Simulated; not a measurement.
## RbBr (Fm-3m): thermal expansion under pressure

How does compression alter the response of RbBr to heat?

Calculated with an electronic-structure code; DFT RPBE, scalar-relativistic, plane waves, PAW.

This is a report of a sequence of runs, with most program output left out.

The database entry behind the starting cell differs from later determinations by our own check (about 0.5 % short), so it need not match the best structure at ambient conditions.

### Step 1. The structure

Symmetry: Fm-3m, No. 225, cubic system. The conventional cell has a = 6.854 Å, b = 6.854 Å, c = 6.854 Å, α = 90.00°, β = 90.00°, γ = 90.00°. Nearest to Rb lie 6 Br at 3.43 Å. Br has 6 Rb at 3.43 Å nearest. Farther neighbours and most contacts between anions are not listed.

### Step 2. A first coarse run

A cheap single point shows whether the cell is a metal or an insulator and how far it is from rest; that sets the k-mesh and the occupations of what follows.

File input.yaml:

```yaml
crystal:
  lattice:
    - [0.0, 3.427, 3.427]
    - [3.427, 0.0, 3.427]
    - [3.427, 3.427, 0.0]
  atoms:
    - { symbol: Rb, position: [0.0, 0.0, 0.0] }
    - { symbol: Br, position: [0.5, 0.5, 0.5] }
kpoints:
  mp_grid: { grid: [4, 4, 4] }
hamiltonian:
  xc: rpbe
scf:
  occupations: { method: gaussian, width: 0.1 }
output:
  forces: true
  stress: true
  eigenvalues: true
```

Command:

```console
dft run input.yaml --threads 4 --pin off --max-ram 8192MiB --backend cpu --events-out ev --progress --plain --runs-dir out
```

Run time: 0.36 s. Hardware: 4 threads of Arm Neoverse V2, shared host; peak memory 0.3 GiB.

A gap read on the k-mesh alone can miss the band edges.

This step gave:

| Property | Result |
| --- | --- |
| pressure | 2.308 GPa |
| gap on the k-mesh | 4.702 eV |
| volume per atom | 40.25 Å³ |

The start is under 2.3 GPa at this level and looks like an insulator or semiconductor on this mesh.

### Step 3. Finding the static equilibrium

Phonons are second derivatives about a minimum, so cell and atoms are relaxed first, inside the symmetry of the start.

input.yaml, the sections that differ from step 2:

```yaml
kpoints:
  mp_grid: { grid: [6, 6, 6] }
scf:
  occupations: { method: gaussian, width: 0.02 }
output:
  forces: true
  stress: true
  eigenvalues: true
  write_density: true
  write_potential: true
  elf: true
  volumetric_format: npy
relax:
  adjacent_minimum: "off"
  f_tol: 0.005
  max_steps: 80
  cell: { stress_tol: 0.05 }
# crystal, hamiltonian: as in step 2
```

Wall time 2 s (4 threads); peak memory 0.34 GiB.

Step by step:

```csv
step,energy less that of the first step (eV),largest force component (eV/Å),pressure (GPa),volume (Å³)
1,0.0000,0.0000,2.31,80.50
2,-0.0630,0.0000,1.12,86.53
3,-0.0895,0.0000,0.24,93.10
4,-0.0911,0.0000,-0.03,95.70
5*,-0.0913,0.0000,-0.03,95.70
```

Relaxation steps marked * repeat the geometry before them on a plane-wave basis chosen anew for their cell, so energy and pressure can jump there.

The run keeps the 48 symmetry operations that it works with, so distortions that break them were not tested.

```csv
"conventional cell, symmetrised",before,after,change
a (Å),6.854,7.261,+5.9 %
b (Å),6.854,7.261,+5.9 %
c (Å),6.854,7.261,+5.9 %
volume (Å³/atom),40.25,47.85,+18.9 %
```

The relaxed structure:

```
Rb Br
1.0
     0.00000    3.63051    3.63051
     3.63051    0.00000    3.63051
     3.63051    3.63051    0.00000
Rb Br
1 1
Direct
  0.00000 0.00000 0.00000
  0.50000 0.50000 0.50000
```

This step gave:

```yaml
pressure: -0.02702 GPa
gap_on_the_k_mesh: 4.258 eV
volume_per_atom: 47.85 Å³
```

Valence density in the ac plane of the conventional cell at fractional y = 0.000, with atoms of Rb and Br within 0.2 Å of it. It is the smooth field of the valence electrons, not physical close to the nuclei.

Values in e/Å³, 11 rows by 16 columns, each cell a mean:
```
1.8 1.4 0.4 0.1 0.1 0.3 0.8 1.0 0.8 1.0 0.4 0.1 0.0 0.2 1.0 1.8
0.5 0.3 0.1 0.0 0.0 0.1 0.2 0.5 0.5 0.3 0.1 0.0 0.0 0.0 0.2 0.5
0.1 0.0 0.0 0.0 0.0 0.0 0.0 0.1 0.1 0.1 0.0 0.0 0.0 0.0 0.0 0.1
0.3 0.2 0.1 0.0 0.0 0.0 0.1 0.2 0.3 0.1 0.0 0.0 0.0 0.1 0.2 0.3
1.0 0.9 0.3 0.1 0.0 0.2 0.8 1.6 1.7 1.1 0.3 0.1 0.1 0.2 0.7 1.0
0.4 1.0 0.5 0.1 0.1 0.3 1.3 1.9 1.6 1.7 0.5 0.1 0.1 0.3 1.0 0.7
0.9 0.7 0.3 0.1 0.0 0.1 0.5 1.2 1.4 0.8 0.2 0.0 0.0 0.2 0.5 0.9
0.2 0.1 0.1 0.0 0.0 0.0 0.1 0.1 0.1 0.1 0.0 0.0 0.0 0.0 0.1 0.2
0.1 0.0 0.0 0.0 0.0 0.0 0.1 0.1 0.1 0.1 0.0 0.0 0.0 0.0 0.0 0.1
0.9 0.5 0.1 0.0 0.0 0.1 0.4 0.7 0.7 0.5 0.2 0.1 0.0 0.1 0.3 0.8
1.7 1.6 0.5 0.1 0.1 0.3 0.9 0.8 0.6 1.0 0.5 0.1 0.1 0.2 1.2 1.9
```
Columns run along a (7.3 Å), rows up along c (7.3 Å), edges of the conventional cell, whose origin can differ from the input's. Atoms in or near the plane, at fractional coordinates: Rb at (0.00, 0.00), Rb at (0.50, 0.50), Br at (0.50, 0.00), Br at (0.00, 0.50).

Electrostatic potential energy in the ac plane of the conventional cell at fractional y = 0.000, with atoms of Rb and Br within 0.2 Å of it. With pseudopotentials it is smooth inside the atoms' cores, unlike the true potential.

Ten even steps from '0' (-84 eV) to '9' (6 eV), each cell a mean:
```
01799998411279999840
35899999744699999974
88999999988999999998
99999999999999999999
99999999999999999999
99999999999999999999
99999999999999999999
78999999876799999997
24899998510379999962
12799998300069999841
12799998400179999841
46999999743589999974
89999999988899999998
99999999999999999999
99999999999999999999
99999999999999999999
99999999999999999999
67999999977899999987
03799999622489999851
00699998411279999830
```
Columns run along a (7.3 Å; values clipped at the 3rd and 97th percentile), rows up along c (7.3 Å), edges of the conventional cell, whose origin can differ from the input's. Atoms in or near the plane, at fractional coordinates: Rb at (0.00, 0.00), Rb at (0.50, 0.50), Br at (0.50, 0.00), Br at (0.00, 0.50).

ELF in the ac plane of the conventional cell at fractional y = 0.000, with atoms of Rb and Br within 0.2 Å of it. It is the smooth field of the valence electrons, not physical close to the nuclei.

Values, 11 rows by 16 columns, each cell a mean:
```
0.59 0.84 0.67 0.11 0.27 0.76 0.84 0.49 0.38 0.77 0.83 0.49 0.06 0.45 0.83 0.68
0.67 0.55 0.24 0.02 0.16 0.56 0.75 0.82 0.83 0.79 0.66 0.30 0.03 0.14 0.46 0.64
0.12 0.10 0.06 0.02 0.02 0.11 0.19 0.23 0.24 0.21 0.14 0.04 0.01 0.04 0.08 0.12
0.75 0.70 0.55 0.24 0.02 0.06 0.28 0.45 0.48 0.36 0.14 0.02 0.11 0.45 0.66 0.74
0.58 0.81 0.80 0.46 0.05 0.38 0.81 0.80 0.74 0.84 0.60 0.09 0.25 0.73 0.85 0.68
0.08 0.65 0.84 0.51 0.07 0.52 0.84 0.48 0.29 0.79 0.73 0.14 0.28 0.78 0.81 0.22
0.76 0.85 0.77 0.42 0.04 0.31 0.74 0.83 0.83 0.81 0.50 0.06 0.23 0.69 0.84 0.79
0.60 0.55 0.41 0.15 0.01 0.03 0.14 0.26 0.28 0.19 0.06 0.01 0.08 0.33 0.51 0.59
0.14 0.09 0.03 0.01 0.04 0.20 0.34 0.41 0.42 0.37 0.27 0.09 0.01 0.02 0.06 0.12
0.80 0.71 0.38 0.05 0.19 0.64 0.81 0.85 0.84 0.83 0.73 0.37 0.03 0.21 0.63 0.79
0.41 0.80 0.70 0.13 0.28 0.77 0.82 0.33 0.19 0.69 0.84 0.50 0.06 0.50 0.85 0.58
```
Columns run along a (7.3 Å), rows up along c (7.3 Å), edges of the conventional cell, whose origin can differ from the input's. Atoms in or near the plane, at fractional coordinates: Rb at (0.00, 0.00), Rb at (0.50, 0.50), Br at (0.50, 0.00), Br at (0.00, 0.50).

The relaxation ends with a pressure of -0.03 GPa.

### Step 4. A second relaxation

The relaxation is run once more from where the first one ended, as the script does after a large change of volume or of the gap, with mesh and occupations reviewed.

Edit input.yaml of step 3 so:

```diff
@@ -2,5 +2,5 @@
   lattice:
-    - [0.0, 3.427, 3.427]
-    - [3.427, 0.0, 3.427]
-    - [3.427, 3.427, 0.0]
+    - [0.0, 3.6305079332, 3.6305079332]
+    - [3.6305079332, 0.0, 3.6305079332]
+    - [3.6305079332, 3.6305079332, 0.0]
   atoms:
```

The job ended after 0.93 s (4 threads; peak memory 0.34 GiB; 2.9 s of CPU time).

Little changed from the start: no atom moved by 0.005 Å and no cell edge by 0.1 %.

Electrostatic potential energy in the ac plane of the conventional cell at fractional y = 0.000, with atoms of Rb and Br within 0.2 Å of it. With pseudopotentials it is smooth inside the atoms' cores, unlike the true potential.

Ten even steps from '0' (-84 eV) to '9' (6 eV), each cell a mean:
```
01799998411279999840
35899999744699999974
88999999988999999998
99999999999999999999
99999999999999999999
99999999999999999999
99999999999999999999
78999999876799999997
24899998510379999962
12799998300069999841
12799998400179999841
46999999743589999974
89999999988899999998
99999999999999999999
99999999999999999999
99999999999999999999
99999999999999999999
67999999977899999987
03799999622489999851
00699998411279999830
```
Columns run along a (7.3 Å; values clipped at the 3rd and 97th percentile), rows up along c (7.3 Å), edges of the conventional cell, whose origin can differ from the input's. Atoms in or near the plane, at fractional coordinates: Rb at (0.00, 0.00), Rb at (0.50, 0.50), Br at (0.50, 0.00), Br at (0.00, 0.50).

ELF in the ac plane of the conventional cell at fractional y = 0.000, with atoms of Rb and Br within 0.2 Å of it. It is the smooth field of the valence electrons, not physical close to the nuclei.

Ten even steps from '_' (0.01) to '@' (0.86), each cell a mean:
```
==%%@@**__::%%@@%%::..**@@@@++__--%%@@++
@@@@@@==__::##@@@@%%##@@@@%%==__::##@@@@
@@%%**..__..++%%@@@@@@@@@@##--____==##%%
--::..______--++##%%%%##**==..______::--
______________..::::::::..______________
++==--::____________..__________..--==++
@@@@%%**::____..==****++--______==##%%@@
@@@@@@%%--__..**@@@@@@@@##--__..**@@@@@@
==%%@@@@==__::%%@@%%##@@@@++__::##@@@@**
__==@@@@++__--@@@@==..##@@**..::%%@@##..
..**@@@@++__--%%@@++==%%@@**__::%%@@%%::
##@@@@%%==__::##@@@@@@@@@@==__::##@@@@%%
@@@@@@##--____==##%%@@%%**..__..++%%@@@@
%%##**==..______::----::..______--++##%%
::::..____________________________..::::
..__________..--==++++==--::____________
**++--______==##%%@@@@@@%%**::____..==**
@@@@##--__..**@@@@@@@@@@@@%%--__..**@@@@
##@@@@++__::##@@@@**==%%@@@@==__::%%@@%%
..##@@**..::%%@@##..__==@@@@++__--@@@@==
```
Columns run along a (7.3 Å), rows up along c (7.3 Å), edges of the conventional cell, whose origin can differ from the input's. Atoms in or near the plane, at fractional coordinates: Rb at (0.00, 0.00), Rb at (0.50, 0.50), Br at (0.50, 0.00), Br at (0.00, 0.50).

Valence density in the ac plane of the conventional cell at fractional y = 0.000, with atoms of Rb and Br within 0.2 Å of it. It is the smooth field of the valence electrons, not physical close to the nuclei.

Ten even steps from '_' (0.0 e/Å³) to '@' (2.0 e/Å³), each cell a mean:
```
%%@@++..______::++--::++==..______::%%@@
%%**::________..==++++==::..______..==%%
--::____________..::--::..__________..::
____________________..__________________
________________________________________
________________________________________
....______________....______________....
==--..__________::++++--..________..::==
==++--..______::**@@@@%%--________::==++
..====..______--%%%%**@@++..____..--++::
::++==..______::%%@@%%@@++..______::++--
++==::..______..==%%%%**::________..==++
--::..__________..::--::____________..::
..______________________________________
________________________________________
________________________________________
..______________........______________..
++--..________..::====--..__________::++
@@%%--________::==++==++--..______::**@@
**@@++..____..--++::..====..______--%%%%
```
Columns run along a (7.3 Å), rows up along c (7.3 Å), edges of the conventional cell, whose origin can differ from the input's. Atoms in or near the plane, at fractional coordinates: Rb at (0.00, 0.00), Rb at (0.50, 0.50), Br at (0.50, 0.00), Br at (0.00, 0.50).

### Step 5. Relaxing to small residual forces and stress

The thresholds are tightened for a last relaxation ahead of the phonons, and where mesh or smearing change with them the cell follows.

input.yaml, the sections that differ from step 4:

```yaml
kpoints:
  mp_grid: { grid: [8, 8, 8] }
scf:
  occupations: { method: fixed }
output:
  forces: true
  stress: true
  eigenvalues: true
relax:
  adjacent_minimum: "off"
  f_tol: 0.001
  max_steps: 60
  cell: { stress_tol: 0.01 }
# crystal, hamiltonian: as in step 4
```

It took 2.3 s on 4 threads; peak memory 0.36 GiB; 7.9 s of CPU time.

Relaxation path:

```csv
step,energy less that of the first step (eV),largest force component (eV/Å),pressure (GPa),volume (Å³)
1,0.0000,0.0000,-0.03,95.70
2,0.0000,0.0000,-0.02,95.62
3,0.0000,0.0000,0.00,95.42
4*,0.0000,0.0000,0.00,95.42
```

Relaxation steps marked * repeat the geometry before them on a plane-wave basis chosen anew for their cell, so energy and pressure can jump there.

Forces are held to the 48 operations that the run works with; a distortion that breaks them can't arise in this run.

```csv
"conventional cell, symmetrised",before,after,change
a (Å),7.261,7.254,-0.1 %
b (Å),7.261,7.254,-0.1 %
c (Å),7.261,7.254,-0.1 %
volume (Å³/atom),47.85,47.71,-0.3 %
```

Final coordinates:

```
Rb Br
1.0
     0.00000    3.62687    3.62687
     3.62687    0.00000    3.62687
     3.62687    3.62687    0.00000
Rb Br
1 1
Direct
  0.00000 0.00000 0.00000
  0.50000 0.50000 0.50000
```

This step gave:

```yaml
pressure: 1.13e-4 GPa
gap_on_the_k_mesh: 4.266 eV
volume_per_atom: 47.71 Å³
```

The residual pressure is 1.1e-4 GPa, small enough for phonons.

### Step 6. An input with a fault

This input was changed on purpose, to see how the program answers.

File input.yaml:

```yaml
crystal:
  lattice:
    - [0.0, 3.6268713104, 3.6268713104]
    - [3.6268713104, 0.0, 3.6268713104]
    - [3.6268713104, 3.6268713104, 0.0]
  atoms:
    - { symbol: Rb, position: [0.0, 0.0, 0.0] }
    - { symbol: Br, position: [0.5, 0.5, 0.5] }
kpoints:
  mp_grid: { grid: [8, 8, 8] }
hamiltonian:
  xc: rpbe
scf:
  occupations: { method: fixed }
  max_iter: 60
output:
  eigenvalues: true
phonons:
  method: dfpt
  qmesh: [4, 4, 4]
  temperatures: { t_max: 500, t_step: -50 }
  thermal_expansion: {}
```

The job ended after 0.02 s (4 threads; peak memory 0.032 GiB).

The program refused the input before any cycle.

The program's message: “Error: invalid value for `phonons.temperatures.t_step`: must be finite and > 0; got -50 K”

The fault put into the input: a negative temperature step.

### Step 7. Relaxation under pressure, pressure 5 GPa

The study at pressure needs a start near its own equilibrium, so the cell is first relaxed to that pressure.

input.yaml, the sections that differ from step 6:

```yaml
scf:
  occupations: { method: fixed }
output:
  forces: true
  stress: true
  eigenvalues: true
relax:
  adjacent_minimum: "off"
  f_tol: 0.001
  max_steps: 60
  cell: { stress_tol: 0.05, p_target: 5.0 }
# crystal, kpoints, hamiltonian: as in step 6
# phonons: removed
```

Wall time 3.2 s (4 threads); peak memory 0.36 GiB.

Relaxation path:

```csv
step,energy less that of the first step (eV),largest force component (eV/Å),pressure (GPa),volume (Å³)
1,0.0000,0.0000,0.00,95.42
2,0.0694,0.0000,1.94,82.13
3,0.3402,0.0000,5.81,70.14
4,0.2668,0.0000,4.85,72.35
5,0.2779,0.0000,4.99,71.99
6*,0.2785,0.0000,4.99,71.99
```

Relaxation steps marked * repeat the geometry before them on a plane-wave basis chosen anew for their cell, so energy and pressure can jump there.

Forces are held to the 48 operations that the run works with; a distortion that breaks them can't arise in this run.

```csv
"conventional cell, symmetrised",before,after,change
a (Å),7.254,6.604,-9.0 %
b (Å),7.254,6.604,-9.0 %
c (Å),7.254,6.604,-9.0 %
volume (Å³/atom),47.71,36.00,-24.6 %
```

The relaxed structure:

```cif
data_structure
_symmetry_space_group_name_H-M 'P 1'
_symmetry_Int_Tables_number 1
_cell_length_a 4.6694
_cell_length_b 4.6694
_cell_length_c 4.6694
_cell_angle_alpha 60.000
_cell_angle_beta 60.000
_cell_angle_gamma 60.000
_cell_volume 71.99
loop_
_atom_site_label
_atom_site_type_symbol
_atom_site_fract_x
_atom_site_fract_y
_atom_site_fract_z
_atom_site_occupancy
Rb1 Rb 0.00000 0.00000 0.00000 1
Br2 Br 0.50000 0.50000 0.50000 1
```

Numbers from this step:

```yaml
pressure: 4.993 GPa
gap_on_the_k_mesh: 5.019 eV
volume_per_atom: 36.00 Å³
```

[end of part 1 of 2]

[Logs are printed without paths, hosts, clocks, repeated set-up lines and the standing remarks that a program may print on its own settings, such as how far it seeks lower states.]

[Hosts, paths, dates, database ids (printed as entryN), source tags and the programs' standing remarks are cut or masked in the printed files.]

[A step with changed settings may run another functional than the one named; its input shows which.]

[Pressures of single members of a volume series are the stress at the run's cutoff; with an incomplete basis they can lie off −dE/dV of the same runs, and they are not shown converged.]
